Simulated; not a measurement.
# The (100) face of CsCl-type CaCd (slab Ca2Cd3): surface electronic structure, part 4 of 4

Wanted: the bands by layer, the work function or ionisation potential, and valence spectra of the (100) face of CsCl-type CaCd (slab Ca2Cd3).

DFT, PBEsol, plane-wave PAW, default files, scalar-relativistic (the session's first sound run).

So far, work function, upper face (eV): step 2 (relaxation, PBEsol) 3.83; step 3 (layer-resolved bands, DOS and potential, PBEsol) 3.77; step 4 (with spin–orbit coupling, PBEsol spin-orbit) 3.79; step 5 (before relaxation, PBEsol) 3.71.

## 6. Maps in the surface zone

Analysers record intensity over the zone at fixed energy, so the same weights are taken on a square grid of wave vectors.

The input, input.yaml:

```yaml
crystal:
  lattice:
    - [3.80926031, 0.0, 0.0]
    - [0.0, 3.80926031, 0.0]
    - [0.0, 0.0, 23.61852062]
  atoms:
    - { symbol: Cd, position: [0.5, 0.5, 0.6570112567] }
    - { symbol: Ca, position: [1.0, 1.0, 0.5804338794] }
    - { symbol: Cd, position: [0.5, 0.5, 0.5] }
    - { symbol: Ca, position: [1.0, 1.0, 0.4195661206] }
    - { symbol: Cd, position: [0.5, 0.5, 0.3429887433] }
kpoints:
  mp_grid: { grid: [10, 10, 1] }
scf:
  occupations: { method: fermi_dirac, width: 0.05 }
  n_extra_bands: 10
hamiltonian:
  xc: pbesol
  pseudopotentials: { kind: paw }
output:
  forces: true
  write_potential: true
  volumetric_format: []
  eigenstates:
    kpoints:
      - [0.3797934, 0.3797934, 0.0]
      - [0.441814, 0.3797934, 0.0]
      - [-0.4961653, 0.3797934, 0.0]
      - [-0.4341447, 0.3797934, 0.0]
      - [-0.372124, 0.3797934, 0.0]
      - [-0.3101033, 0.3797934, 0.0]
      # [... 58 more points ...]
      - [0.0, -0.0620207, 0.0]
      - [0.0, 0.0, 0.0]
    e_range: [-3.0, 1.5]
    unfold:
      supercell_matrix: [[1, 0, 0], [0, 1, 0], [0, 0, 1]]
      layers:
        axis: 3
        edges: [0.173631, 0.439675, 0.439775, 0.560225, 0.560325, 0.826369]
```

Launch:

```bash
> dft run input.yaml --threads 4 --pin off --max-ram 8192MiB --backend cpu --events-out ev --progress --plain --runs-dir out
```

Numbers of over 12 decimals in the logs are rounded to 6 here.

The log of the run:

```text
[...]
Crystal: 5 atoms, lattice volume = 342.716 Å³
Basis set: ecut = 420 eV, 6703 PW (Γ), exchange–correlation on 54×54×320 points (8 copies of the dense FFT grid, shifted against one another)
Bands: 50, of which v1, the nominal top of the filled ones, is band 40 counted from 1 (39 counted from 0)
Symmetry: 16 space group operations
[...]
k-points: 21 of 100
[...]
SCF iter   1: F=—  HF=-28139.542254 eV  |F-HF|=—  |Δ(HF+E_count)|=         —  Δρ=2.15e-3  dr2=3.51e-2  ethr=1.77e-3  ⟨swp⟩=13.5  Hψ=5421  notcnv=0  defer=13
[...]
SCF iter   9: F=-28139.532473 eV  HF=-28139.532473 eV  |F-HF|=5.99e-9  |Δ(HF+E_count)|=   2.30e-7  Δρ=1.49e-6  dr2=2.02e-8  ethr=1.25e-10  ⟨swp⟩=18.2  Hψ=7271  notcnv=0
SCF 1 converged in 9 iterations: F = -28139.532473 eV  dr2 = 2.02e-8
[...]
SCF converged after 9 iterations
Free energy (F): -28139.532473 eV
[...]
Internal energy: -28139.489614 eV  (E = F + TS)
E sigma→0 (E₀):  -28139.511044 eV
Entropy (-TS):   -0.042859 eV (-8.572 meV/atom)
Fermi energy:    1.706526 eV
[...]
--- Forces (eV/Å), atoms counted from 1 ---
  atom   1  Cd     0.00000000     0.00000000    -0.01673056
  atom   2  Ca     0.00000000     0.00000000    -0.11336661
  atom   3  Cd    -0.00000000    -0.00000000     0.00000000
  atom   4  Ca     0.00000000     0.00000000     0.11336661
  atom   5  Cd     0.00000000     0.00000000     0.01673056
  max |Σ_I F_I| component: 3.47e-18 eV/Å
--- Band table (eV; the first three rows and the last of 21) ---
  k-point 0: bands = [... 36 lower, -3.4903, -2.2933, 0.2089, 1.9098, 3.0473, 3.1662, 4.1471, 4.1471, ... 6 higher]
  k-point 1: bands = [... 36 lower, -3.3792, -2.2220, 0.3225, 1.9916, 2.9200, 3.1521, 3.8349, 4.1395, ... 6 higher]
  k-point 2: bands = [... 36 lower, -3.0536, -2.0083, 0.6527, 2.1579, 2.3314, 2.8641, 3.3613, 3.9477, ... 6 higher]
  k-point 20: bands = [... 36 lower, -0.4051, 1.0680, 1.0680, 1.5049, 1.8250, 1.8250, 1.8318, 1.8318, ... 6 higher]
```

The job ended after 14 s (4 threads of Arm Neoverse V2, shared host; peak memory 0.94 GiB).

This step gave:

- free energy: -28139.5325 eV
- energy at zero smearing: -28139.5110 eV
- smearing term TS: 0.04286 eV
- Fermi energy: 1.707 eV
- work function, upper face: 3.765 eV
- work function, lower face: 3.765 eV

A(k, E = +0.00 eV), top over kx and ky. Zero: Fermi level; centre [0, 0, 0]; axes [1, 0, 0], [0, 1, 0].

Values in eV⁻¹, 12 rows by 16 columns, each cell a mean:
```
1.38 1.80 1.69 1.28 1.08 0.89 0.81 0.76 0.76 0.81 0.89 1.08 1.28 1.69 1.80 1.38
1.77 2.20 2.11 1.47 0.81 0.58 0.48 0.44 0.44 0.48 0.58 0.81 1.47 2.11 2.20 1.77
1.30 1.59 1.53 1.23 1.10 0.94 0.81 0.73 0.73 0.81 0.94 1.10 1.23 1.53 1.59 1.30
1.10 0.78 0.88 1.10 0.78 0.42 0.42 0.52 0.52 0.42 0.42 0.78 1.10 0.88 0.78 1.10
0.91 0.51 0.63 0.92 0.41 0.20 0.15 0.18 0.18 0.15 0.20 0.41 0.92 0.63 0.51 0.91
0.84 0.44 0.56 0.77 0.51 0.27 0.21 0.29 0.29 0.21 0.27 0.51 0.77 0.56 0.44 0.84
0.84 0.44 0.56 0.77 0.51 0.27 0.21 0.29 0.29 0.21 0.27 0.51 0.77 0.56 0.44 0.84
0.91 0.51 0.63 0.92 0.41 0.20 0.15 0.18 0.18 0.15 0.20 0.41 0.92 0.63 0.51 0.91
1.10 0.78 0.88 1.10 0.78 0.42 0.42 0.52 0.52 0.42 0.42 0.78 1.10 0.88 0.78 1.10
1.30 1.59 1.53 1.23 1.10 0.94 0.81 0.73 0.73 0.81 0.94 1.10 1.23 1.53 1.59 1.30
1.77 2.20 2.11 1.47 0.81 0.58 0.48 0.44 0.44 0.48 0.58 0.81 1.47 2.11 2.20 1.77
1.38 1.80 1.69 1.28 1.08 0.89 0.81 0.76 0.76 0.81 0.89 1.08 1.28 1.69 1.80 1.38
```
Columns: kx (Å⁻¹) from -1.02 to 1.02; rows upwards: ky (Å⁻¹) from -1.02 to 1.02.

A(k, E = -0.50 eV), top over kx and ky. Zero: Fermi level; centre [0, 0, 0]; axes [1, 0, 0], [0, 1, 0].

Ten even steps from '_' (0.084 eV⁻¹) to '@' (0.946 eV⁻¹):
```
**======**--::--##@@@@@@##--::--**======**
==##++##==++@@++::::::::::++@@++==##++##==
==++**++==@@##--------------##@@==++**++==
==##++##====@@++--::::::--++@@====##++##==
**======++--::--++%%@@%%++--::--++======**
--++@@==--..::++##%%%%%%##++::..--==@@++--
::@@##@@::::--**--::..::--**--::::@@##@@::
--++--++--++**..__________..**++--++--++--
##::----++##--______________--##++----::##
@@::--::%%%%::______________::%%%%::--::@@
@@::--::@@%%..______________..%%@@::--::@@
@@::--::%%%%::______________::%%%%::--::@@
##::----++##--______________--##++----::##
--++--++--++**..__________..**++--++--++--
::@@##@@::::--**--::..::--**--::::@@##@@::
--++@@==--..::++##%%%%%%##++::..--==@@++--
**======++--::--++%%@@%%++--::--++======**
==##++##====@@++--::::::--++@@====##++##==
==++**++==@@##--------------##@@==++**++==
==##++##==++@@++::::::::::++@@++==##++##==
**======**--::--##@@@@@@##--::--**======**
```
Columns: kx (Å⁻¹) from -1.02 to 1.02; rows upwards: ky (Å⁻¹) from -1.02 to 1.02.

Levels are drawn here with a half width of 0.2 eV, so heights of A(k,E) don't compare between steps with other widths.

In the map at +0.00 eV the intensity peaks 1.16 Å⁻¹ from the map's centre (the map runs past the first zone), and 53 % of the points pass 30 % of that peak; the grid step of 0.10 Å⁻¹ is coarse against sharp contours.

## 7. Spin texture

This step: DFT, PBEsol, plane-wave PAW, default files, with spin-orbit coupling.

Spinor states on a small grid round the zone centre. With an inversion centre and no moments every level is a pair of opposite spins, so no net spin is expected.

The input, input.yaml:

```yaml
crystal:
  lattice:
    - [3.80926031, 0.0, 0.0]
    - [0.0, 3.80926031, 0.0]
    - [0.0, 0.0, 23.61852062]
  atoms:
    - { symbol: Cd, position: [0.5, 0.5, 0.6570112567] }
    - { symbol: Ca, position: [1.0, 1.0, 0.5804338794] }
    - { symbol: Cd, position: [0.5, 0.5, 0.5] }
    - { symbol: Ca, position: [1.0, 1.0, 0.4195661206] }
    - { symbol: Cd, position: [0.5, 0.5, 0.3429887433] }
kpoints:
  mp_grid: { grid: [10, 10, 1] }
  band_path:
    path:
      - [-0.0909394, -0.0909394, 0.0]
      - [-0.0682045, -0.0909394, 0.0]
      - [-0.0454697, -0.0909394, 0.0]
      - [-0.0227348, -0.0909394, 0.0]
      - [0.0, -0.0909394, 0.0]
      - [0.0227348, -0.0909394, 0.0]
      # [... 73 more points ...]
      - [0.0682045, 0.0909394, 0.0]
      - [0.0909394, 0.0909394, 0.0]
    npoints: 1
scf:
  occupations: { method: fermi_dirac, width: 0.05 }
  n_extra_bands: 20
hamiltonian:
  xc: pbesol
  pseudopotentials: { kind: paw_fr }
output:
  forces: true
  write_potential: true
  volumetric_format: []
  fatbands: true
magnetization:
  noncollinear: true
  spin_orbit: true
```

The log of the run:

```text
[...]
Crystal: 5 atoms, lattice volume = 342.716 Å³
Basis set: ecut = 420 eV, 6703 PW (Γ), exchange–correlation on 54×54×320 points (8 copies of the dense FFT grid, shifted against one another)
Bands: 100, of which v1, the nominal top of the filled ones, is band 80 counted from 1 (79 counted from 0)
Symmetry: 16 space group operations + 16 with time reversal
[...]
k-points: 21 of 100
Projection manifold: j_resolved (fully-relativistic pseudo-atomic orbitals)
[...]
SCF iter   1: F=—  HF=-28148.653944 eV  |F-HF|=—  |Δ(HF+E_count)|=         —  Δρ=1.94e-2  dr2=6.91e0  dr2_m=0.00e0 (ungated)  ethr=3.10e-3  |M|=0.00e0 ∫|m|=0.00e0 μB  |m|>n=0.0e0 m-floor=0.0e0 τ_xc=0.0e0  β_m=1.00  ⟨swp⟩=11.1  Hψ=5676  notcnv=0  defer=102
[...]
SCF iter  10: F=-28147.537198 eV  HF=-28147.537198 eV  |F-HF|=2.87e-8  |Δ(HF+E_count)|=   7.22e-7  Δρ=2.64e-6  dr2=3.89e-8  dr2_m=0.00e0 (ungated)  ethr=1.25e-10  |M|=0.00e0 ∫|m|=0.00e0 μB  |m|>n=0.0e0 m-floor=0.0e0 τ_xc=0.0e0  ⟨swp⟩=18.2  Hψ=8941  notcnv=0
SCF 1 converged in 10 iterations: F = -28147.537198 eV  dr2 = 3.89e-8
[...]
SCF converged after 10 iterations
Magnetization: |M| = 0.0000 μB,  M = (+0.0000, +0.0000, +0.0000) μB
Absolute magnetization: 0.0000 μB (∫|m|)
  site 0: m = (+0.0000, +0.0000, +0.0000) μB, |m| = 0.0000 μB  (R = 1.34 Å)
  site 1: m = (+0.0000, +0.0000, +0.0000) μB, |m| = 0.0000 μB  (R = 1.34 Å)
  site 2: m = (+0.0000, +0.0000, +0.0000) μB, |m| = 0.0000 μB  (R = 1.36 Å)
  site 3: m = (+0.0000, +0.0000, +0.0000) μB, |m| = 0.0000 μB  (R = 1.34 Å)
  site 4: m = (+0.0000, +0.0000, +0.0000) μB, |m| = 0.0000 μB  (R = 1.34 Å)
Free energy (F): -28147.537198 eV
[...]
Internal energy: -28147.496680 eV  (E = F + TS)
E sigma→0 (E₀):  -28147.516939 eV
Entropy (-TS):   -0.040518 eV (-8.104 meV/atom)
Fermi energy:    1.688266 eV
[...]
--- Forces (eV/Å), atoms counted from 1 ---
  atom   1  Cd    -0.00000000     0.00000000    -0.02179307
  atom   2  Ca     0.00000000     0.00000000    -0.10615297
  atom   3  Cd    -0.00000000    -0.00000000     0.00000000
  atom   4  Ca     0.00000000     0.00000000     0.10615297
  atom   5  Cd     0.00000000     0.00000000     0.02179307
  max |Σ_I F_I| component: 2.78e-17 eV/Å
--- Band table (eV; the first three rows and the last of 21) ---
  k-point 0: bands = [... 76 lower, 0.2035, 0.2035, 1.9037, 1.9037, 3.0421, 3.0421, 3.1605, 3.1605, ... 16 higher]
  k-point 1: bands = [... 76 lower, 0.3169, 0.3169, 1.9852, 1.9852, 2.9133, 2.9133, 3.1464, 3.1464, ... 16 higher]
  k-point 2: bands = [... 76 lower, 0.6464, 0.6464, 2.1486, 2.1486, 2.3236, 2.3236, 2.8590, 2.8590, ... 16 higher]
  k-point 20: bands = [... 76 lower, 1.1217, 1.1217, 1.5047, 1.5047, 1.7420, 1.7420, 1.7495, 1.7495, ... 16 higher]
```

The job ended after 3.8 min (4 threads; peak memory 3.3 GiB).

This step gave:

| Item | Value |
| --- | --- |
| free energy | -28147.5372 eV |
| energy at zero smearing | -28147.5169 eV |
| smearing term TS | 0.04052 eV |
| Fermi energy | 1.688 eV |
| work function, upper face | 3.786 eV |
| work function, lower face | 3.786 eV |

The spin that the program lists for each member of a degenerate pair is arbitrary, and the pair's sum vanishes, so no texture is drawn.

## 8. Other settings

This step: DFT, PBEsol, plane-wave PAW, default files, scalar-relativistic; changed: scf.occupations.method = "cold", scf.occupations.width = 0.01, scf.mixing.algorithm = "broyden", scf.mixing.beta = 0.5, scf.mixing.ndim = 8.

Some settings are changed to see whether the read-outs move.

The input, input.yaml:

```yaml
crystal:
  lattice:
    - [3.80926031, 0.0, 0.0]
    - [0.0, 3.80926031, 0.0]
    - [0.0, 0.0, 23.61852062]
  atoms:
    - { symbol: Cd, position: [0.5, 0.5, 0.6570112567] }
    - { symbol: Ca, position: [1.0, 1.0, 0.5804338794] }
    - { symbol: Cd, position: [0.5, 0.5, 0.5] }
    - { symbol: Ca, position: [1.0, 1.0, 0.4195661206] }
    - { symbol: Cd, position: [0.5, 0.5, 0.3429887433] }
kpoints:
  mp_grid: { grid: [10, 10, 1] }
scf:
  occupations: { method: cold, width: 0.01 }
  n_extra_bands: 10
  mixing: { algorithm: broyden, beta: 0.5, ndim: 8 }
hamiltonian:
  xc: pbesol
  pseudopotentials: { kind: paw }
output:
  forces: true
  write_potential: true
  volumetric_format: []
  dos:
    projected: true
    de: 0.05
    e_range: [-30, 12]
    method: { smearing: { sigma: 0.15, scheme: gaussian } }
```

The log of the run:

```text
[...]
Crystal: 5 atoms, lattice volume = 342.716 Å³
Basis set: ecut = 420 eV, 6703 PW (Γ), exchange–correlation on 54×54×320 points (8 copies of the dense FFT grid, shifted against one another)
Bands: 50, of which v1, the nominal top of the filled ones, is band 40 counted from 1 (39 counted from 0)
Symmetry: 16 space group operations
[...]
k-points: 21 of 100
[...]
SCF iter   1: F=—  HF=-28139.519811 eV  |F-HF|=—  |Δ(HF+E_count)|=         —  Δρ=2.18e-3  dr2=3.66e-2  ethr=1.77e-3  ⟨swp⟩=13.0  Hψ=5300  notcnv=0  defer=5
[...]
SCF iter  10: F=-28139.510452 eV  HF=-28139.510452 eV  |F-HF|=6.55e-8  |Δ(HF+E_count)|=   1.36e-7  S|Δr|=    0.00e0  Δρ=2.30e-6  dr2=1.64e-8  ethr=1.25e-10  ⟨swp⟩=18.0  Hψ=7115  notcnv=0
SCF 1 converged in 10 iterations: F = -28139.510452 eV  dr2 = 1.64e-8
[...]
SCF converged after 10 iterations
Stability not checked: this state was not tested for a lower state beside it, because cold or Methfessel-Paxton smearing, or corrected tetrahedra, fill the levels in a way that the test cannot read (fill_not_monotonic; see scf.lower_state_search)
Free energy (F): -28139.510452 eV
[...]
Internal energy: -28139.510381 eV  (E = F + TS)
E sigma→0 (E₀):  -28139.510428 eV
Entropy (-TS):   -0.000071 eV (-0.014 meV/atom)
Fermi energy:    1.730926 eV
[...]
--- Forces (eV/Å), atoms counted from 1 ---
  atom   1  Cd     0.00000000     0.00000000    -0.04907444
  atom   2  Ca     0.00000000     0.00000000    -0.10428296
  atom   3  Cd    -0.00000000     0.00000000     0.00000000
  atom   4  Ca    -0.00000000     0.00000000     0.10428296
  atom   5  Cd     0.00000000     0.00000000     0.04907444
  max |Σ_I F_I| component: 2.08e-17 eV/Å
--- Band table (eV; the first three rows and the last of 21) ---
  k-point 0: bands = [... 36 lower, -3.4762, -2.2885, 0.2145, 1.9156, 3.0569, 3.1772, 4.1481, 4.1481, ... 6 higher]
  k-point 1: bands = [... 36 lower, -3.3651, -2.2171, 0.3281, 1.9974, 2.9273, 3.1634, 3.8353, 4.1446, ... 6 higher]
  k-point 2: bands = [... 36 lower, -3.0394, -2.0031, 0.6581, 2.1615, 2.3346, 2.8768, 3.3659, 3.9545, ... 6 higher]
  k-point 20: bands = [... 36 lower, -0.3914, 1.0582, 1.0582, 1.5101, 1.8397, 1.8397, 1.8465, 1.8465, ... 6 higher]
```

Wall time 5.1 s (4 threads); peak memory 0.86 GiB; 19 s of CPU time.

Numbers from this step:

```
free energy                                    : -28139.5105 eV
Fermi energy                                   : 1.731 eV
share of occupied states in no projected shell : 0.0496 of the occupied states in the window
DOS at the Fermi level                         : 5.185 states/eV/cell
work function, upper face                      : 3.736 eV
work function, lower face                      : 3.736 eV
```

Side by side:

```
                               quantity  this run  base run  difference
         work function, upper face (eV)    3.7362    3.7654     -0.0292
         work function, lower face (eV)    3.7362    3.7654     -0.0292
DOS at the Fermi level (states/eV/cell)    5.1847    5.0175       0.167
```

The work function move by 0.03 eV at most against the base run, so this change doesn't matter for them.

## 9. What came out

- work function: 3.77 eV
- states held at the top: 0.12 eV at M (49 % on each face); 0.12 eV at M (49 % on each face); -1.26 eV at X (48 % on each face)
- Cd 4d centre of the filled part above −10 eV, from the plotted curve, layer 1: -8.67 eV
- Cd 4d centre of the filled part above −10 eV, from the plotted curve, layer 3: -8.57 eV

**Reading.** The Fermi level of the (100) face of CsCl-type CaCd (slab Ca2Cd3) lies 3.77 eV below the vacuum. 3 levels of weight over 0.3 between −3.0 and 3.0 eV at the labelled points keep to the outer layers (over 36 % in the top region, under 6 % in the middle), as surface states do (in so thin a slab a quantum-well level with a node in the middle can look the same); of these the nearest to the zero is at 0.12 eV (M), an empty state that only inverse or two-photon photoemission would see. At 21.2 eV the valence spectrum has its highest listed peak within 10.8 eV at 8.7 eV (Cd 4d). At 1486.7 eV the valence spectrum has its highest listed peak within 13 eV at 8.7 eV (Cd 4d). The shell named is the one with most of the intensity, cross sections included, not always the one with most states there. In the main run, from 1486.7 eV towards hard X-rays the Cd 5s share grows by 13 points, as its cross section falls more slowly with photon energy than those of the shells it gains on. With spin-orbit coupling on, the work function moves from 3.77 to 3.79 eV. With the starting positions, the work function moves from 3.77 to 3.71 eV. The structure comes from a computed Materials Project entry, not from a measurement. Semilocal functionals put filled localised shells such as Cd 4d too near the top of the filled states. Small or evenly spaced maxima in the DOS and spectra can be ripples of the k-mesh or the slab's few quantum-well levels. The slab's own atoms span 7.4 Å, so bulk bands appear as a few quantum-well levels, and states of the two faces can mix.

[Logs are printed without paths, hosts, clocks, repeated set-up lines and the standing remarks that a program may print on its own settings, such as how far it seeks lower states.]

[Hosts, paths, dates, database ids (printed as entryN), source tags and the programs' standing remarks are cut or masked in the printed files.]

[Maps of the electrostatic potential energy from the program leave out the sawtooth potential of an applied field or a dipole correction, so their vacuum need not be flat; work functions include it.]
